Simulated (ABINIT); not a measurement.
# LiBr (Fm-3m): G0W0 with ABINIT, start to end, part 3 of 3

How does a plane-wave GW calculation on LiBr (Fm-3m) run from the first input to the gap?

ABINIT 10.8.3; PBE and many-body steps on it, plane waves. Known limits of the many-body steps: not at the basis limit; no spin-orbit coupling; coarse k mesh.

So far. Step 4 (Empty states on the mesh, 4×4×4 mesh, 40 bands): On this mesh the gap is 4.938 eV. Step 5 (Screening, 4×4×4 mesh, 36 bands, screening to 108.8 eV): Local fields lower ε∞ by 15 %. On a Γ-centred mesh this coarse the value itself is usually too large, while a short band sum pulls it down.

### 6. Self-energy, 4×4×4 mesh, 36 bands, screening to 108.8 eV

The self-energy is evaluated for the states that the input lists, and the levels follow from it, in one-shot runs by the linearised quasiparticle equation.

This step: G0W0 on PBE, plane waves, norm-conserving pseudopotentials.

The input, run.abi:

```
acell 3*1.0 Angstrom
rprim 
  0.000000000000 2.750650000000 2.750650000000
  2.750650000000 0.000000000000 2.750650000000
  2.750650000000 2.750650000000 0.000000000000
ntypat 2
znucl 3 35
natom 2
typat 1 2
xred 
  0.000000000000 0.000000000000 0.000000000000
  0.500000000000 0.500000000000 0.500000000000
pp_dirpath "pseudos"
pseudos "Li.upf, Br.upf"
ecut 33
ngkpt 4 4 4
nshiftk 1
shiftk 0 0 0
kptopt 1
chksymbreak 0
istwfk *1
occopt 1
irdwfk 1
optdriver 4
nband 36
gwcalctyp 0
ecutsigx 33
symsigma 1
nkptgw 1
kptgw 
  0.0000000000 0.0000000000 0.0000000000
bdgw 
  3 9
ecuteps 4
irdscr 1
ppmodel 1
indata_prefix "in"
outdata_prefix "out"
tmpdata_prefix "tmp"
```

Command:

```
> OMP_NUM_THREADS=1 mpirun -n 4 abinit run.abi > log
```

Numbers of over 12 decimals in the logs are rounded to 6 here.

Output:

```text
.Version 10.8.3 of ABINIT. v10.8.2 released Aug 2026.

 Symmetries : space group Fm -3 m (#225); Bravais cF (face-center cubic)
[... echo of the input left out ...]
== DATASET  1 ==================================================================
-   mpi_nproc: 4, omp_nthreads: 1 (-1 if OMP is not activated)

--- !DatasetInfo
iteration_state: {dtset: 1, }
dimensions: {natom: 2, nkpt: 8, mband: 36, nsppol: 1, nspinor: 1, nspden: 1, mpw: 2637, }
cutoff_energies: {ecut:  33.0, pawecutdg:  -1.0, }
electrons: {nelect:   1.00000000E+01, charge:   0.00000000E+00, occopt:   1.00000000E+00, tsmear:   1.00000000E-02, }

 SIGMA: Calculation of the GW corrections

 Based on a program developped by R.W. Godby, V. Olevano, G. Onida, and L. Reining.
 Incorporated in ABINIT by V. Olevano, G.-M. Rignanese, and M. Torrent.
.Using double precision arithmetic ; gwpc =  8

[... cell and pseudopotentials left out ...]
--------------------------------------------------------------------------------

 ==== K-mesh for the wavefunctions ====
 Number of points in the irreducible wedge :     8
[... list of points left out ...]
 Together with 48 symmetry operations and time-reversal symmetry
 yields    64 points in the full Brillouin Zone.

 ==== Q-mesh for screening function ====
 Number of points in the irreducible wedge :     8
[... list of points left out ...]
 Together with 48 symmetry operations and time-reversal symmetry
 yields    64 points in the full Brillouin Zone.

 vcoul_init : cutoff-mode = AUXILIARY_FUNCTION
 q-points for optical limit:   1
     1)      0.000010    0.000020    0.000030
 setmesh: FFT mesh size selected  =    40x   40x   40
          total number of points  =        64000

 Number of electrons calculated from density =   10.0000; Expected =   10.0000
 average of density, n =  0.035601
 r_s =    1.8857
 omega_plasma =   18.2008 [eV]

 === KS Band Gaps ===
  >>>> For spin  1
   Minimum direct gap =   4.9381 [eV], located at k-point      :   0.0000  0.0000  0.0000
   Fundamental gap    =   4.9381 [eV], Top of valence bands at :   0.0000  0.0000  0.0000
                                       Bottom of conduction at :   0.0000  0.0000  0.0000
 SIGMA fundamental parameters:
 PLASMON POLE MODEL  1
 number of plane-waves for SigmaX                 2637
 number of plane-waves for SigmaC and W            113
 number of plane-waves for wavefunctions          2637
 number of bands                                    36
 number of independent spin polarizations            1
 number of spinorial components                      1
 number of k-points in IBZ                           8
 number of q-points in IBZ                           8
 number of symmetry operations                      48
 number of k-points in BZ                           64
 number of q-points in BZ                           64
 number of frequencies for dSigma/dE                 9
 frequency step for dSigma/dE [eV]                0.25
 number of omega for Sigma on real axis              0
 max omega for Sigma on real axis  [eV]           0.00
 zcut for avoiding poles [eV]                     0.10

 EPSILON^-1 parameters (SCR file):
 dimension of the eps^-1 matrix on file            113
 dimension of the eps^-1 matrix used               113
 number of plane-waves for wavefunctions          2637
 number of bands                                    36
 number of q-points in IBZ                           8
 number of frequencies                               2
 number of real frequencies                          1
 number of imag frequencies                          1

 matrix elements of self-energy operator (all in [eV])

 Perturbative Calculation

--- !SelfEnergy_ee
iteration_state: {dtset: 1, }
kpoint     : [   0.000,    0.000,    0.000, ]
spin       : 1
KS_gap     :    4.938
QP_gap     :    6.868
Delta_QP_KS:    1.930
data: !SigmaeeData |
     Band     E0 <VxcDFT>   SigX SigC(E0)      Z dSigC/dE  Sig(E)    E-E0       E
        3   0.621 -13.199 -16.749   2.272   0.811  -0.233 -14.235  -1.036  -0.415
        4   0.621 -13.199 -16.749   2.272   0.811  -0.233 -14.235  -1.036  -0.415
        5   0.621 -13.199 -16.749   2.272   0.811  -0.233 -14.235  -1.036  -0.415
        6   5.559  -8.498  -4.276  -3.162   0.842  -0.187  -7.605   0.893   6.453
        7  11.140  -8.410  -3.721  -3.349   0.833  -0.201  -7.294   1.116  12.256
        8  11.140  -8.410  -3.721  -3.349   0.833  -0.201  -7.294   1.116  12.256
        9  11.140  -8.410  -3.721  -3.349   0.833  -0.201  -7.294   1.116  12.256

== END DATASET(S) ==============================================================
================================================================================

 -outvars: echo values of variables after computation  --------
           etotal      0.0000000000E+00
            nband          36
             nkpt           8
          spgroup         225
 [... the other variables as echoed above ...]

 Calculation completed.
```

The job ended after 3.6 s (4 MPI ranks of Intel Xeon Platinum 8259CL at 2.50GHz (Skylake/Cascade Lake), shared host; peak memory 0.45 GiB; 13 s of CPU time).

This step gave:

| Property | Result |
| --- | --- |
| G0W0 gap on the points computed | 6.868 eV |
| starting gap on the mesh | 4.938 eV |
| k of the valence top | 0, 0, 0 |
| k of the conduction bottom | 0, 0, 0 |
| Z at the valence top | 0.811 |
| Z at the conduction bottom | 0.842 |
| least direct G0W0 gap on the computed points | 6.868 eV |

The gap on the mesh goes from 4.94 eV to 6.87 eV, a correction of +1.93 eV.

Limits: finite bands, cutoff and mesh; no spin-orbit coupling; coarse k mesh. v1 is the top filled band, c1 the lowest empty one. The levels before and after the correction (eV, zero at the valence-band top of each column):

|  | conduction bottom | valence top |
| --- | --- | --- |
| Kohn-Sham | 4.94 | 0.00 |
| G0W0 | 6.87 | 0.00 |

|  | level | energy (eV) |
| --- | --- | --- |
| Kohn-Sham | Γ v3-v1 | 0.000 |
| Kohn-Sham | Γ c1 | 4.938 |
| Kohn-Sham | Γ c2-c4 | 10.519 |
| G0W0 | Γ v3-v1 | 0.000 |
| G0W0 | Γ c1 | 6.868 |
| G0W0 | Γ c2-c4 | 12.671 |

### 7. Where the time went

Times are wall times on 4 MPI ranks of Intel Xeon Platinum 8259CL at 2.50GHz (Skylake/Cascade Lake), shared host, good to a factor of about two.

| step | time | share | memory (GiB) |
| --- | --- | --- | --- |
| ground state | 7.5 s | 22 % | 0.32 |
| bands along the symmetry lines | 9.5 s | 28 % | 0.3 |
| empty states on the mesh | 8.5 s | 25 % | 0.29 |
| screening | 4.7 s | 14 % | 0.45 |
| self-energy | 3.6 s | 11 % | 0.45 |

### 8. Outcome

| Item | Value |
| --- | --- |
| PBE gap | 4.93 eV, indirect (only 5 meV under the direct gap) |
| G0W0 gap on the mesh | 6.87 eV |
| GW settings | 4×4×4 mesh, 36 bands, screening to 108.8 eV, Godby-Needs plasmon pole |
| known limits | not at the basis limit; no spin-orbit coupling; coarse k mesh |

In words: G0W0 moves the gap on the mesh from 4.94 eV to 6.87 eV (+1.93 eV), with Z of 0.81 and 0.84 at the edges. Local fields lower the RPA ε∞ on this mesh from 3.95 to 3.34; a Γ-centred mesh this coarse tends to raise both, most where the direct gap is narrow, while a short band sum lowers them. Only 1 of the mesh's irreducible points was corrected, so a valley elsewhere could overtake. Bands and cutoff are finite, so the gap is not at the basis limit. The miss can reach some tenths of an eV and take either sign; the mesh is an error of its own. In the G0W0 run levels were corrected at 1 k point alone, so a gap called «on the mesh» is the least over those, and an edge elsewhere would be missed. The 4×4×4 mesh is coarse for this cell, which bears on the long-range parts of exchange and screening. The many-body steps are scalar-relativistic: spin-orbit coupling is not in them.

[Paths, hosts, dates, memory and timing lines, banners, echoed tables and standing remarks are left out of the program output.]

[Logs are printed without paths, hosts, clocks, repeated set-up lines and the standing remarks that a program may print on its own settings, such as how far it seeks lower states.]

[Runs of the session that timed out or met a known fault of the program may be left out.]

[Hosts, paths, dates, database ids (printed as entryN), source tags and the programs' standing remarks are cut or masked in the printed files.]

[G0W0 gaps are taken among the corrected bands and points alone; a level outside them can change the order at an edge.]

[Where the unnamed code stands beside ABINIT at settings called matched, ABINIT's density can come from a denser mesh and the files from another edition; pairs whose starting gaps differed by over 0.03 eV were left out, so agreement reads better than it is.]
